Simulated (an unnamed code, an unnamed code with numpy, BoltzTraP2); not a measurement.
## Strain and the band edges of Te2Mo

Aim: how do the band edges of Te2Mo move and split under small strains?

Main program and level: unnamed code; DFT LDA, scalar-relativistic, plane waves, PAW.

The experiments to compare with:

For MoTe2, 2H (alpha) (um-thick flakes cleaved in ultrahigh vacuum, 77 K), “Surface transport and band gap structure of exfoliated 2H-MoTe2 crystals” (2014, arxiv:1407.1219) gives, by scanning tunneling spectroscopy: band gap (smallest (indirect) quasiparticle gap from STS band onsets) 0.96 ± 0.02 eV [Surface tunneling gap from averaged dI/dV curve, with band onsets linearly extrapolated …].

Most raw output is cut from this account.

### Step 1. Set-up

It takes space group P6_3/mmc (No. 194, hexagonal). Conventional cell: a = 3.518 Å, b = 3.518 Å, c = 13.974 Å, α = 90.00°, β = 90.00°, γ = 120.00°. Te has 3 Mo at 2.72 Å nearest. Nearest to Mo lie 6 Te at 2.72 Å. Farther neighbours and most contacts between anions are not listed.

### Step 2. Run at the given cell

The cell keeps its given size, so that the results do not carry the functional's error in volume. The ions relax in it.

The input, input.yaml:

```yaml
crystal:
  lattice:
    - [3.5182, 0.0, 0.0]
    - [-1.7591, 3.046851, 0.0]
    - [0.0, 0.0, 13.9736]
  atoms:
    - { symbol: Te, position: [0.333333, 0.666667, 0.621] }
    - { symbol: Te, position: [0.666667, 0.333333, 0.121] }
    - { symbol: Te, position: [0.333333, 0.666667, 0.879] }
    - { symbol: Te, position: [0.666667, 0.333333, 0.379] }
    - { symbol: Mo, position: [0.333333, 0.666667, 0.25] }
    - { symbol: Mo, position: [0.666667, 0.333333, 0.75] }
kpoints:
  mp_grid: { grid: [9, 9, 2] }
hamiltonian:
  xc: lda
scf:
  occupations: { method: gaussian, width: 0.02 }
output:
  forces: true
  stress: true
  eigenvalues: true
  populations: true
  write_density: true
  write_potential: true
  elf: true
  volumetric_format: npy
relax:
  adjacent_minimum: "off"
  f_tol: 0.001
  max_steps: 60
```

Started as:

```console
> dft run input.yaml --threads 4 --pin off --max-ram 16384MiB --backend cpu --events-out ev --progress --plain --runs-dir out
```

Elapsed: 12 s, on 4 threads of Arm Neoverse V2, shared host; peak memory 0.57 GiB.

The steps of the relaxation:

| step | energy less that of the first step (eV) | largest force component (eV/Å) |
| --- | --- | --- |
| 1 | 0.0000 | 0.2935 |
| 2 | 0.0926 | 0.9155 |
| 3 | -0.0123 | 0.0159 |
| 4 | -0.0124 | 0.0001 |
| 5 | -0.0124 | 0.0001 |

Relaxation step 2 was tried and not accepted.

Forces are held to the 24 operations that the run works with; a distortion that breaks them can't arise in this run.

The atoms that moved most (Å):

| atom | dx | dy | dz | length |
| --- | --- | --- | --- | --- |
| Te1 | 0.000 | 0.000 | 0.021 | 0.021 |
| Te4 | 0.000 | 0.000 | -0.021 | 0.021 |
| Te3 | 0.000 | 0.000 | -0.021 | 0.021 |
| Te2 | 0.000 | 0.000 | 0.021 | 0.021 |

Numbers from this step:

```
free energy                         : -36996.2209 eV
pressure                            : -1.797 GPa
energy per atom                     : -6166.0368 eV
volume per atom                     : 24.96 Å³
VBM k                               : 0, 0, 0
CBM k                               : 0.2222, 0.2222, 0
gap on the ground-state mesh        : 0.7674 eV
direct gap on the ground-state mesh : 1.017 eV
```

The relaxation ends 2.1 meV an atom lower, with a largest force component of 5.1e-5 eV/Å.

### Step 3. Effective masses

Central differences along 13 directions give the curvature at each extremum. Two step lengths are used, which the caption names.

The input, input.yaml:

```yaml
crystal:
  lattice:
    - [3.518200245, 0.0, 0.0]
    - [-1.7591001225, 3.0468507878, 0.0]
    - [0.0, 0.0, 13.9736]
  atoms:
    - { symbol: Te, position: [0.3333333333, 0.6666666667, 0.6224968177] }
    - { symbol: Te, position: [0.6666666667, 0.3333333333, 0.1224968177] }
    - { symbol: Te, position: [0.3333333333, 0.6666666667, 0.8775031823] }
    - { symbol: Te, position: [0.6666666667, 0.3333333333, 0.3775031823] }
    - { symbol: Mo, position: [0.3333333333, 0.6666666667, 0.25] }
    - { symbol: Mo, position: [0.6666666667, 0.3333333333, 0.75] }
kpoints:
  mp_grid: { grid: [9, 9, 2] }
hamiltonian:
  xc: lda
scf:
  occupations: { method: gaussian, width: 0.01 }
  n_extra_bands: 12
output:
  eigenvalues: true
  eigenstates:
    kpoints:
      - [0.196734769, 0.19673326, 0.0]
      - [0.201214281, 0.194493504, 0.0]
      - [0.196734769, 0.200612631, 0.0]
      - [0.196734769, 0.19673326, 0.01779174]
      - [0.199902262, 0.197892643, 0.0]
      - [0.199902262, 0.192406384, 0.0]
      - [0.199902262, 0.195149513, 0.01258066]
      - [0.199902262, 0.195149513, -0.01258066]
      [... 204 more points cut here ...]
checkpoint:
  read: start.run
  write: ck
  compress: false
  write_wavefunctions: false
  write_every: 100000
```

Wall time 20 s (4 threads); peak memory 1 GiB; 77 s of CPU time.

This step gave:

| Property | Result |
| --- | --- |
| gap | 0.693 eV |
| least direct gap at the extrema | 1.017 eV |

Principal masses from central differences at 0.008 and 0.03 1/Å; none where several bands meet, where no mass tensor could be fitted or where the gap at the point is too small for a parabola. Band extrema:

| band | point | k1 | k2 | k3 | valleys in the zone | degeneracy | E - E_VBM (eV) | direct gap there (eV) | m1 (m_e) | m2 (m_e) | m3 (m_e) | DOS mass of one valley (m_e) | conductivity mass (m_e) | non-parabolicity (1/eV) |
| --- | --- | --- | --- | --- | --- | --- | --- | --- | --- | --- | --- | --- | --- | --- |
| conduction | Γ-K 0.59 | 0.1967 | 0.1967 | 0 | 6 | 1 | 0.693 | 1.352 | 0.375 | 0.463 | 0.76 | 0.509 | 0.488 | - |
| conduction | K | 0.3333 | 0.3333 | 0 | 2 | 2 | 0.8799 | 1.017 | - | - | - | - | - | - |
| valence | Γ | 0 | 0 | 0 | 1 | 1 | 0 | 2.874 | 1.17 | 1.17 | 2.7 | 1.55 | 1.44 | - |
| valence | K | 0.3333 | 0.3333 | 0 | 2 | 1 | -0.1369 | 1.017 | 0.624 | 0.624 | 0.916 | 0.71 | 0.699 | - |

The refined gap is 0.693 eV, 74 meV under the value on the ground-state mesh, which misses an extremum. Spin–orbit coupling is left out, and with these heavy atoms it can move the edges and change the masses.

### Step 4. Strained cell: uniform, +0.5 %

Uniform scaling of the cell gives the volume potentials and the stiffness against it.

The cell differs from the one that the last finished run ended in (a 3.518 → 3.536 Å, b 3.518 → 3.536 Å, c 13.974 → 14.043 Å).

The input, input.yaml:

```yaml
crystal:
  lattice:
    - [3.5357912463, 0.0, 0.0]
    - [-1.7678956231, 3.0620850417, 0.0]
    - [0.0, 0.0, 14.043468]
  atoms:
    - { symbol: Te, position: [0.3333333333, 0.6666666667, 0.6224968177] }
    - { symbol: Te, position: [0.6666666667, 0.3333333333, 0.1224968177] }
    - { symbol: Te, position: [0.3333333333, 0.6666666667, 0.8775031823] }
    - { symbol: Te, position: [0.6666666667, 0.3333333333, 0.3775031823] }
    - { symbol: Mo, position: [0.3333333333, 0.6666666667, 0.25] }
    - { symbol: Mo, position: [0.6666666667, 0.3333333333, 0.75] }
kpoints:
  mp_grid: { grid: [9, 9, 2] }
hamiltonian:
  xc: lda
scf:
  occupations: { method: gaussian, width: 0.01 }
  n_extra_bands: 9
output:
  forces: true
  stress: true
  eigenvalues: true
  eigenstates:
    kpoints:
      - [-0.393468029, 0.19673326, 0.0]
      - [-0.196734769, -0.19673326, 0.0]
      - [-0.196734769, 0.393468029, 0.0]
      - [0.333333333, 0.333333333, 0.0]
      - [0.0, 0.0, 0.0]
  write_potential: true
  volumetric_format: npy
relax:
  adjacent_minimum: "off"
  f_tol: 0.002
  max_steps: 30
```

Elapsed: 11 s, on 4 threads; peak memory 0.55 GiB; 41 s of CPU time.

Step by step:

| step | energy less that of the first step (eV) | largest force component (eV/Å) |
| --- | --- | --- |
| 1 | 0.0000 | 0.2070 |
| 2 | 0.0457 | 0.6313 |
| 3 | -0.0061 | 0.0133 |
| 4 | -0.0062 | 0.0001 |

Relaxation step 2 was tried and not accepted.

Forces are held to the 24 operations that the run works with; a distortion that breaks them can't arise in this run.

The atoms that moved most (Å):

| atom | dx | dy | dz | length |
| --- | --- | --- | --- | --- |
| Te3 | 0.000 | 0.000 | -0.015 | 0.015 |
| Te4 | 0.000 | 0.000 | -0.015 | 0.015 |
| Te2 | 0.000 | 0.000 | 0.015 | 0.015 |
| Te1 | 0.000 | 0.000 | 0.015 | 0.015 |

The relaxed structure:

```xyz
6
Lattice="3.5358 0.0000 0.0000 -1.7679 3.0621 0.0000 0.0000 0.0000 14.0435" Properties=species:S:1:pos:R:3 pbc="T T T"
Te    0.0000    2.0414    8.7568
Te    1.7679    1.0207    1.7350
Te    0.0000    2.0414   12.3084
Te    1.7679    1.0207    5.2867
Mo    0.0000    2.0414    3.5109
Mo    1.7679    1.0207   10.5326
```

From the run's Fermi level; bands 1 to 46 are filled. Levels at the listed points:

| k1 | k2 | k3 | band 44 (eV) | band 45 (eV) | band 46 (eV) | band 47 (eV) | band 48 (eV) | band 49 (eV) |
| --- | --- | --- | --- | --- | --- | --- | --- | --- |
| -0.3935 | 0.1967 | 0 | -1.519 | -1.185 | -1.083 | 0.318 | 1.019 | 1.052 |
| -0.1967 | -0.1967 | 0 | -1.519 | -1.185 | -1.083 | 0.318 | 1.019 | 1.052 |
| -0.1967 | 0.3935 | 0 | -1.519 | -1.185 | -1.083 | 0.318 | 1.019 | 1.052 |
| 0.3333 | 0.3333 | 0 | -2.217 | -0.7608 | -0.5514 | 0.4322 | 0.4322 | 0.8424 |
| 0 | 0 | 0 | -1.395 | -0.7474 | -0.3901 | 2.429 | 2.429 | 2.538 |

The pressure is -2.38 GPa.

### Step 5. Strained cell: uniform, -0.5 %

The opposite sign, so that central differences cancel the even orders.

The cell differs from the one that the last finished run ended in (a 3.536 → 3.501 Å, b 3.536 → 3.501 Å, c 14.043 → 13.904 Å).

Edit input.yaml of step 4 so:

```diff
@@ -2,5 +2,5 @@
   lattice:
-    - [3.5357912463, 0.0, 0.0]
-    - [-1.7678956231, 3.0620850417, 0.0]
-    - [0.0, 0.0, 14.043468]
+    - [3.5006092438, 0.0, 0.0]
+    - [-1.7503046219, 3.0316165339, 0.0]
+    - [0.0, 0.0, 13.903732]
   atoms:
```

The job ended after 13 s (4 threads; peak memory 0.56 GiB; 49 s of CPU time).

Relaxation path:

| step | energy less that of the first step (eV) | largest force component (eV/Å) |
| --- | --- | --- |
| 1 | 0.0000 | 0.2178 |
| 2 | 0.0500 | 0.6168 |
| 3 | -0.0063 | 0.0135 |
| 4 | -0.0063 | 0.0080 |
| 5 | -0.0064 | 0.0000 |

Relaxation step 2 was tried and not accepted.

Forces are held to the 24 operations that the run works with; a distortion that breaks them can't arise in this run.

The atoms that moved most (Å):

| atom | dx | dy | dz | length |
| --- | --- | --- | --- | --- |
| Te1 | 0.000 | 0.000 | -0.015 | 0.015 |
| Te3 | 0.000 | 0.000 | 0.015 | 0.015 |
| Te4 | 0.000 | 0.000 | 0.015 | 0.015 |
| Te2 | 0.000 | 0.000 | -0.015 | 0.015 |

The relaxed structure:

```xyz
6
Lattice="3.5006 0.0000 0.0000 -1.7503 3.0316 0.0000 0.0000 0.0000 13.9037" Properties=species:S:1:pos:R:3 pbc="T T T"
Te    0.0000    2.0211    8.6403
Te    1.7503    1.0105    1.6885
Te    0.0000    2.0211   12.2153
Te    1.7503    1.0105    5.2634
Mo    0.0000    2.0211    3.4759
Mo    1.7503    1.0105   10.4278
```

From the run's Fermi level; bands 1 to 46 are filled. Levels at the listed points:

| k1 | k2 | k3 | band 44 (eV) | band 45 (eV) | band 46 (eV) | band 47 (eV) | band 48 (eV) | band 49 (eV) |
| --- | --- | --- | --- | --- | --- | --- | --- | --- |
| -0.3935 | 0.1967 | 0 | -1.536 | -1.142 | -1.002 | 0.3002 | 1.105 | 1.158 |
| -0.1967 | -0.1967 | 0 | -1.536 | -1.142 | -1.002 | 0.3002 | 1.105 | 1.158 |
| -0.1967 | 0.3935 | 0 | -1.536 | -1.142 | -1.002 | 0.3002 | 1.105 | 1.158 |
| 0.3333 | 0.3333 | 0 | -2.224 | -0.7399 | -0.4903 | 0.5603 | 0.5603 | 0.7672 |
| 0 | 0 | 0 | -1.443 | -0.691 | -0.3765 | 2.552 | 2.552 | 2.683 |

The pressure is -1.16 GPa.

### Step 6. Strained cell: along x, +0.5 %

A stretch along x gives the potentials and stresses for that axis.

The cell differs from the one that the last finished run ended in (a 3.501 → 3.536 Å, b 3.501 → 3.523 Å, c 13.904 → 13.974 Å).

Edit input.yaml of step 5 so:

```diff
@@ -2,5 +2,5 @@
   lattice:
-    - [3.5006092438, 0.0, 0.0]
-    - [-1.7503046219, 3.0316165339, 0.0]
-    - [0.0, 0.0, 13.903732]
+    - [3.5357912463, 0.0, 0.0]
+    - [-1.7678956231, 3.0468507878, 0.0]
+    - [0.0, 0.0, 13.9736]
   atoms:
```

The job ended after 20 s (4 threads; peak memory 0.66 GiB; 79 s of CPU time).

No atom moved by 0.005 Å in the relaxation.

From the run's Fermi level; bands 1 to 46 are filled. Levels at the listed points:

| k1 | k2 | k3 | band 44 (eV) | band 45 (eV) | band 46 (eV) | band 47 (eV) | band 48 (eV) | band 49 (eV) |
| --- | --- | --- | --- | --- | --- | --- | --- | --- |
| -0.3935 | 0.1967 | 0 | -1.535 | -1.167 | -1.052 | 0.3122 | 1.035 | 1.053 |
| -0.1967 | -0.1967 | 0 | -1.525 | -1.185 | -1.073 | 0.3059 | 1.044 | 1.085 |
| -0.1967 | 0.3935 | 0 | -1.525 | -1.185 | -1.073 | 0.3059 | 1.044 | 1.085 |
| 0.3333 | 0.3333 | 0 | -2.213 | -0.761 | -0.5372 | 0.4602 | 0.4614 | 0.8123 |
| 0 | 0 | 0 | -1.419 | -0.7102 | -0.3796 | 2.438 | 2.47 | 2.556 |

### Step 7. Strained cell: along x, -0.5 %

The same strain reversed: the difference of the two runs gives the linear term.

The cell differs from the one that the last finished run ended in (a 3.536 → 3.501 Å, b 3.523 → 3.514 Å, γ 120.1 → 119.9°).

Edit input.yaml of step 6 so:

```diff
@@ -2,4 +2,4 @@
   lattice:
-    - [3.5357912463, 0.0, 0.0]
-    - [-1.7678956231, 3.0468507878, 0.0]
+    - [3.5006092438, 0.0, 0.0]
+    - [-1.7503046219, 3.0468507878, 0.0]
     - [0.0, 0.0, 13.9736]
```

Run time: 19 s. Hardware: 4 threads; peak memory 0.66 GiB.

No atom moved by 0.005 Å in the relaxation.

From the run's Fermi level; bands 1 to 46 are filled. Levels at the listed points:

| k1 | k2 | k3 | band 44 (eV) | band 45 (eV) | band 46 (eV) | band 47 (eV) | band 48 (eV) | band 49 (eV) |
| --- | --- | --- | --- | --- | --- | --- | --- | --- |
| -0.3935 | 0.1967 | 0 | -1.517 | -1.157 | -1.03 | 0.3089 | 1.09 | 1.16 |
| -0.1967 | -0.1967 | 0 | -1.527 | -1.138 | -1.01 | 0.3154 | 1.083 | 1.128 |
| -0.1967 | 0.3935 | 0 | -1.527 | -1.138 | -1.01 | 0.3154 | 1.083 | 1.128 |
| 0.3333 | 0.3333 | 0 | -2.218 | -0.735 | -0.501 | 0.5341 | 0.5355 | 0.8014 |
| 0 | 0 | 0 | -1.444 | -0.7282 | -0.3856 | 2.513 | 2.547 | 2.635 |

### Step 8. Strained cell: along z, +0.5 %

A stretch along z gives the potentials and stresses for that axis.

The cell differs from the one that the last finished run ended in (a 3.501 → 3.518 Å, c 13.974 → 14.043 Å; other edges change by under 0.2 %).

Edit input.yaml of step 7 so:

```diff
@@ -2,5 +2,5 @@
   lattice:
-    - [3.5006092438, 0.0, 0.0]
-    - [-1.7503046219, 3.0468507878, 0.0]
-    - [0.0, 0.0, 13.9736]
+    - [3.518200245, 0.0, 0.0]
+    - [-1.7591001225, 3.0468507878, 0.0]
+    - [0.0, 0.0, 14.043468]
   atoms:
```

Wall time 10 s (4 threads); peak memory 0.56 GiB; 39 s of CPU time.

From the run's Fermi level; bands 1 to 46 are filled. Levels at the listed points:

| k1 | k2 | k3 | band 44 (eV) | band 45 (eV) | band 46 (eV) | band 47 (eV) | band 48 (eV) | band 49 (eV) |
| --- | --- | --- | --- | --- | --- | --- | --- | --- |
| -0.3935 | 0.1967 | 0 | -1.515 | -1.151 | -1.036 | 0.3227 | 1.063 | 1.114 |
| -0.1967 | -0.1967 | 0 | -1.515 | -1.151 | -1.036 | 0.3227 | 1.063 | 1.114 |
| -0.1967 | 0.3935 | 0 | -1.515 | -1.151 | -1.036 | 0.3227 | 1.063 | 1.114 |
| 0.3333 | 0.3333 | 0 | -2.223 | -0.7351 | -0.516 | 0.5049 | 0.5049 | 0.8315 |
| 0 | 0 | 0 | -1.426 | -0.7669 | -0.397 | 2.504 | 2.504 | 2.616 |

The relaxation ends 0.3 meV an atom lower, with a largest force component of 8.7e-5 eV/Å.

### Step 9. Strained cell: along z, -0.5 %

The cell differs from the one that the last finished run ended in (c 14.043 → 13.904 Å).

Edit input.yaml of step 8 so:

```diff
@@ -4,3 +4,3 @@
     - [-1.7591001225, 3.0468507878, 0.0]
-    - [0.0, 0.0, 14.043468]
+    - [0.0, 0.0, 13.903732]
   atoms:
```

Elapsed: 10 s, on 4 threads; peak memory 0.56 GiB; 40 s of CPU time.

From the run's Fermi level; bands 1 to 46 are filled. Levels at the listed points:

| k1 | k2 | k3 | band 44 (eV) | band 45 (eV) | band 46 (eV) | band 47 (eV) | band 48 (eV) | band 49 (eV) |
| --- | --- | --- | --- | --- | --- | --- | --- | --- |
| -0.3935 | 0.1967 | 0 | -1.54 | -1.175 | -1.051 | 0.2959 | 1.061 | 1.094 |
| -0.1967 | -0.1967 | 0 | -1.54 | -1.175 | -1.051 | 0.2959 | 1.061 | 1.094 |
| -0.1967 | 0.3935 | 0 | -1.54 | -1.175 | -1.051 | 0.2959 | 1.061 | 1.094 |
| 0.3333 | 0.3333 | 0 | -2.22 | -0.7644 | -0.5254 | 0.4871 | 0.4871 | 0.7794 |
| 0 | 0 | 0 | -1.444 | -0.6729 | -0.3699 | 2.476 | 2.476 | 2.602 |

The relaxation ends 0.3 meV an atom lower, with a largest force component of 3.8e-4 eV/Å.

### Step 10. Deformation potentials

Levels of different cells share no zero. Differences between bands need none; single edges are taken against the potential at the nuclei and a deep semicore band.

This step: DFT LDA, scalar-relativistic, plane waves, PAW (unnamed code with numpy post-processing).

Numbers from this step:

| Property | Result |
| --- | --- |
| modulus for uniform scaling (Voigt) | 40.9 GPa |
| conduction volume potential | 2.622 eV, from the deepest semicore band |
| valence volume potential | 1.576 eV, from the deepest semicore band |
| longitudinal constants | 123.4, 123.4, 31.3 GPa, along x, y and z of the run's Cartesian frame, ions relaxed |
| effective acoustic potentials | 2.55, 4.32 eV, electrons and holes, as the scattering model takes them: the volume part, with a shear part where a uniaxial potential or b and d were obtained; below cubic symmetry the r.m.s. over the strain directions that were run, each counted once |
| bulk modulus | 25.2 GPa |
| volume deformation potential of the gap | 1.046 eV, dE_gap/dlnV |
| pressure coefficient of the gap | -146.1 meV/GPa |

Central differences at +-0.005; hydro per unit volume strain; mean over a degenerate set; potential at the nuclei: smooth potential under a Gaussian of 0.2 Å, mean over atoms; neither reference gives absolute potentials. Deformation, by row:

| strain | band | point | kx (Å⁻¹) | ky (Å⁻¹) | kz (Å⁻¹) | dE/d(strain), from the electrostatic potential at the nuclei (eV) | the same from the deepest semicore band (eV) | lowest branch less the mean (eV) | highest branch less the mean (eV) |
| --- | --- | --- | --- | --- | --- | --- | --- | --- | --- |
| hydro | conduction | Γ-K 0.59 | -0.703 | 0 | 0 | 1.803 | 2.622 | - | - |
| hydro | conduction | K | -1.191 | 0 | 0 | -3.059 | -2.24 | 0 | 0 |
| hydro | valence | Γ | 0 | 0 | 0 | 0.757 | 1.576 | - | - |
| xx | conduction | Γ-K 0.59 | -0.703 | 0 | 0 | 3.054 | 4.186 | - | - |
| xx | conduction | Γ-K 0.59 | -0.351 | -0.609 | 0 | 1.777 | 2.91 | - | - |
| xx | conduction | K | -1.191 | 0 | 0 | -4.673 | -3.541 | -0.132 | 0.132 |
| xx | valence | Γ | 0 | 0 | 0 | 3.329 | 4.461 | - | - |
| zz | conduction | Γ-K 0.59 | -0.703 | 0 | 0 | 1.02 | 1.22 | - | - |
| zz | conduction | K | -1.191 | 0 | 0 | 0.124 | 0.324 | 0 | 0 |
| zz | valence | Γ | 0 | 0 | 0 | -4.376 | -4.176 | - | - |

One per cent more volume, by uniform scaling, moves the gap of 0.69 eV by +10 meV.

### Step 11. What came out

| Property | Result |
| --- | --- |
| modulus for uniform scaling (Voigt) | 40.9 GPa |
| conduction volume potential | 2.622 eV, from the deepest semicore band |
| valence volume potential | 1.576 eV, from the deepest semicore band |
| longitudinal constants | 123.4, 123.4, 31.3 GPa, along x, y and z of the run's Cartesian frame, ions relaxed |
| effective acoustic potentials | 2.55, 4.32 eV, electrons and holes, as the scattering model takes them: the volume part, with a shear part where a uniaxial potential or b and d were obtained; below cubic symmetry the r.m.s. over the strain directions that were run, each counted once |
| bulk modulus | 25.2 GPa |
| volume deformation potential of the gap | 1.046 eV, dE_gap/dlnV |
| pressure coefficient of the gap | -146.1 meV/GPa |

In words: The gap changes by 1.05 eV per unit of uniform volume strain, and by -146 meV per GPa of hydrostatic pressure. Uniform shrinking of the cell narrows the gap. Pressure strains the axes unevenly, the soft one most, so the pressure coefficient follows from the strain along each axis and is not the volume potential over the bulk modulus. Differences between bands need no reference. Shifts of a single edge depend on the reference, and neither one used here is absolute. The order of the valleys is fragile: by their volume potentials in LDA the K valley drops below the Γ–K at 0.59 valley at a volume change of about +3.8 %. Spin–orbit coupling is left out, which can shift and split bands of the heavier elements. The cell is held at the given size, where this functional leaves a pressure of -1.8 GPa; gaps, masses and elastic constants belong to that cell. If the crystal is layered, the relaxed spacing and all that follows from it lack the dispersion forces that bind the layers. Below cubic symmetry pressure strains the axes unequally, so the pressure coefficient is built from the potentials along the axes and differs from −a/B.

Comparison with the measured values:

| quantity | measured | LDA |
| --- | --- | --- |
| band gap (least gap) (eV) | 0.96 | 0.69 (-0.27 eV) |

Measured values from arxiv:1407.1219 (2014).

How well it matches: The band gap is off by -0.27 eV. Spin-orbit coupling, left out here, can change the gap with such heavy elements. Zero-point and thermal motion shift the measured gap.

[Launcher and loader lines and one remark on files are left out of these logs.]

[Logs are printed without paths, hosts, clocks, repeated set-up lines and the standing remarks that a program may print on its own settings, such as how far it seeks lower states.]

[Hosts, paths, dates, database ids (printed as entryN), source tags and the programs' standing remarks are cut or masked in the printed files.]
